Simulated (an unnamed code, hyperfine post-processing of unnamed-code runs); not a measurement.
# 31P NMR of paramagnetic CrPO4, part 2 of 2

How far does Cr shift the 31P and 17O resonances of CrPO4 at 340 K?

DFT, r2SCAN, plane-wave PAW, default files, collinear spin, scalar-relativistic.

So far. Step 2 (All moments parallel): Spin density in the bc plane of the conventional cell at fractional x = 0.000, with atoms of Cr and P and O within 0.2 Å of it.

In doubt: where a d or f shell is part filled, a hybrid can land on a higher state (unnamed code), so the values of those runs are not to be relied on.

### 3. Spin flips (continued)

The parallel state has -12840.6487 eV at zero smearing. Each flip reverses one ion with all its periodic images. It gives an energy and, by half the change of the contact field, the share of that set of ions in each shift at 340 K (ppm; atoms of one site can get unlike shares):

| atom reversed | energy (eV) | change (meV) | P | O(1) | O(2) |
| --- | --- | --- | --- | --- | --- |
| Cr1 | -12840.6709 | -22.2 | 5870 | 83 / 720 | -403 |

In mean-field theory Θ = ΔE (S + 1) / (6 S k_B): Θ = -72 K. Couplings between an ion and its own images are missing, but in this cell they lie beyond the nearest magnetic neighbours. Θ = 0 is used for the shifts.

### 4. The ladder of functionals

Spin transfer to the ligands hangs on how far the functional delocalises the open shell, so other levels show how much the fields depend on it.

Contact fields (T) with all moments parallel; times on 4 threads of Arm Neoverse V2, shared host. HSE06 ran on a 4×4×3 mesh, against 6×6×4 for the first row. Each level takes the cutoff that its files ask for.

| level | moment (μB) | time | P | O(1) | O(2) |
| --- | --- | --- | --- | --- | --- |
| r2SCAN | 6.00 | 29 s | 3.57 | 0.244 | -0.245 |
| PBEsol | 6.00 | 13 s | 4.00 | -0.278 | -1.07 |
| r2SCAN +U Cr 2 eV | 6.00 | 32 s | 3.17 | -0.125 | -0.675 |
| HSE06 (in doubt) | 6.00 | 48 s | 2.85 | -0.437 | -1.32 |

### 5. Scaling to the paramagnet

The shift is δ = B · g μB (S + 1) / (3 k_B (T − Θ)) with g = 2; at 340 K and Θ = 0 K one tesla gives 3293 ppm. The anisotropy is a sum over point dipoles on the Cr ions, scaled alike; on atoms bound to Cr, spin in their own p shell adds an anisotropy that this leaves out.

| site | nucleus | δ_iso (ppm) | with the calculated Θ | reduced anisotropy (ppm) | asymmetry |
| --- | --- | --- | --- | --- | --- |
| P | 31P | 11700 | 9700 | -369 | 0.45 |
| O(1) | 17O | 803 | 664 | 2390 | 0.05 |
| O(2) | 17O | -806 | -666 | -2030 | 0.37 |

The reduced anisotropy is δ_zz − δ_iso, with zz the principal value farthest from δ_iso. The Weiss constant adds its own doubt: exchange couplings from semilocal functionals can miss even their sign, and a Θ lower by 100 K would lower every shift by 23 %.

31P MAS at 11.7 T (201.8 MHz), 60 kHz, 340 K; contact and dipolar shift alone, no orbital or quadrupolar part; lines under 1.5 % of the strongest are left out. NMR lines, with heights relative to the strongest:

| position (ppm) | label | intensity |
| --- | --- | --- |
| 11152.1 | P -2 | 2.7 |
| 11449.4 | P -1 | 10 |
| 11746.7 | P centre | 100 |
| 12043.9 | P +1 | 14 |

17O MAS at 11.7 T (67.6 MHz), 60 kHz, 340 K; contact and dipolar shift alone, no orbital or quadrupolar part; lines under 1.5 % of the strongest are left out. Lines of the NMR spectrum (strongest = 100):

| position (ppm) | label | intensity |
| --- | --- | --- |
| -3470.2 | O(2) -3 | 2.9 |
| -2582.1 | O(2) -2 | 18 |
| -1694.0 | O(2) -1 | 33 |
| -972.8 | O(1) -2 | 10 |
| -805.9 | O(2) centre | 100 |
| -84.7 | O(1) -1 | 72 |
| 82.3 | O(2) +1 | 60 |
| 803.4 | O(1) centre | 79 |
| 970.4 | O(2) +2 | 7.5 |
| 1691.6 | O(1) +1 | 29 |
| 2579.7 | O(1) +2 | 24 |
| 3467.8 | O(1) +3 | 4.8 |

### 6. A run that failed

One trial run was spoilt on purpose (a misspelt key).

Input file input.yaml:

```yaml
crystal:
  lattice:
    - [2.582305568, -3.8905659435, 0.0]
    - [2.582305568, 3.8905659435, 0.0]
    - [0.0, 0.0, 6.14279562]
  atoms:
    - { symbol: Cr, position: [0.0, 0.0, 0.5], spin: 3.0 }
    - { symbol: Cr, position: [0.0, 0.0, 0.0], spin: 3.0 }
    - { symbol: P, position: [0.3494925747, 0.6505074253, 0.25] }
    - { symbol: P, position: [0.6505074253, 0.3494925747, 0.75] }
    - { symbol: O, position: [0.2456368127, 0.7543631873, 0.0432551461] }
    - { symbol: O, position: [0.7543631873, 0.2456368127, 0.5432551461] }
    - { symbol: O, position: [0.7543631873, 0.2456368127, 0.9567448539] }
    - { symbol: O, position: [0.2456368127, 0.7543631873, 0.4567448539] }
    - { symbol: O, position: [0.7160444027, 0.7763181162, 0.25] }
    - { symbol: O, position: [0.2839555973, 0.2236818838, 0.75] }
    - { symbol: O, position: [0.7763181162, 0.7160444027, 0.75] }
    - { symbol: O, position: [0.2236818838, 0.2839555973, 0.25] }
magnetization:
  spin_polarized: true
kpoints:
  mp_grid: { grid: [6, 6, 4] }
scf:
  lower_state_search: "off"
  Occupations: { method: fermi_dirac, width: 0.02 }
  max_iter: 60
hamiltonian:
  xc: r2scan
output:
  efg:
    contact_densities: true
    quadrupole_moments_barn: { Cr: -0.15, O: -0.02558 }
  forces: true
```

The run is started by

```sh
$ dft run input.yaml --threads 4 --pin off --max-ram 8192MiB --backend cpu --events-out ev --progress --plain --runs-dir out
```

The program printed:

```text
Error: YAML parse error: error: line 25 column 3: unknown field `Occupations`, expected one of max_iter, algorithm, n_extra_bands, self_checks, convergence, lower_state_search, omitted_lower_state_checks, lower_solution_reach, mixing, occupations, eigensolver, initial_density, exx
  --> <input>:25:3
   |
23 | scf:
24 |   lower_state_search: "off"
25 |   Occupations: { method: fermi_dirac, width: 0.02 }
   |   ^ unknown field `Occupations`, expected one of max_iter, algorithm, n_extra_bands, self_checks, convergence, lower_state_search, omitted_lower_state_checks, lower_solution_reach, mixing, occupations, eigensolver, initial_density, exx
26 |   max_iter: 60
27 | hamiltonian:
   |
```

Elapsed: 0.02 s, on 4 threads of Arm Neoverse V2, shared host; peak memory 0.022 GiB.

The program refused it. It gives no fields.

### 7. Results

| Property | Result |
| --- | --- |
| spin of Cr | 1.50 |
| Weiss constant, mean field (rough, not used) | -72 K |
| 31P contact shift at 340 K, Θ = 0 K | 11700 ppm |
| 17O contact shift at 340 K, Θ = 0 K | 803, -806 ppm |

**Reading.** At 340 K the Cr moments shift 31P on P by 11700 ppm, 17O on O(1) by 803 ppm and 17O on O(2) by -806 ppm, scaled with a pure Curie law. No measured Weiss constant is at hand, and the one from single flips is too rough to scale with, so the shifts are given for a pure Curie law; each 30 K of Θ would move them by about 9 %. The calculated Θ of -72 K would multiply them by 0.83. Over the levels shown that keep the moment and carry no mark, the field at P runs from 3.17 T (r2SCAN +U Cr 2 eV) to 4.00 T (PBEsol); among the sites in the table it changes sign at O(1). On O(1) the levels differ even in sign, so neither size nor sign of that shift is settled. 1 further run of this session (trial settings, or flips that did not finish) is not shown. All this holds only well above the ordering temperature and the strongest exchange, neither of which is computed. The orbital (chemical) shift and the pseudocontact shift from g anisotropy are not included. For anions bound to the magnetic ion the point-dipole anisotropy lacks the spin in their own p orbitals, and their lines are broad and relax fast. On O(1) and O(2) total and valence fields differ by over a quarter of the total (by up to 1.5 times the total); that core part hangs on the functional and on the program's treatment of the cores, and where it exceeds the total neither size nor sign of the shift is settled. The dipole sum is for a spherical crystallite; bulk susceptibility, which broadens real lines, and quadrupolar couplings are left out.

[Logs are printed without paths, hosts, clocks, repeated set-up lines and the standing remarks that a program may print on its own settings, such as how far it seeks lower states.]

[Hosts, paths, dates, database ids (printed as entryN), source tags and the programs' standing remarks are cut or masked in the printed files.]
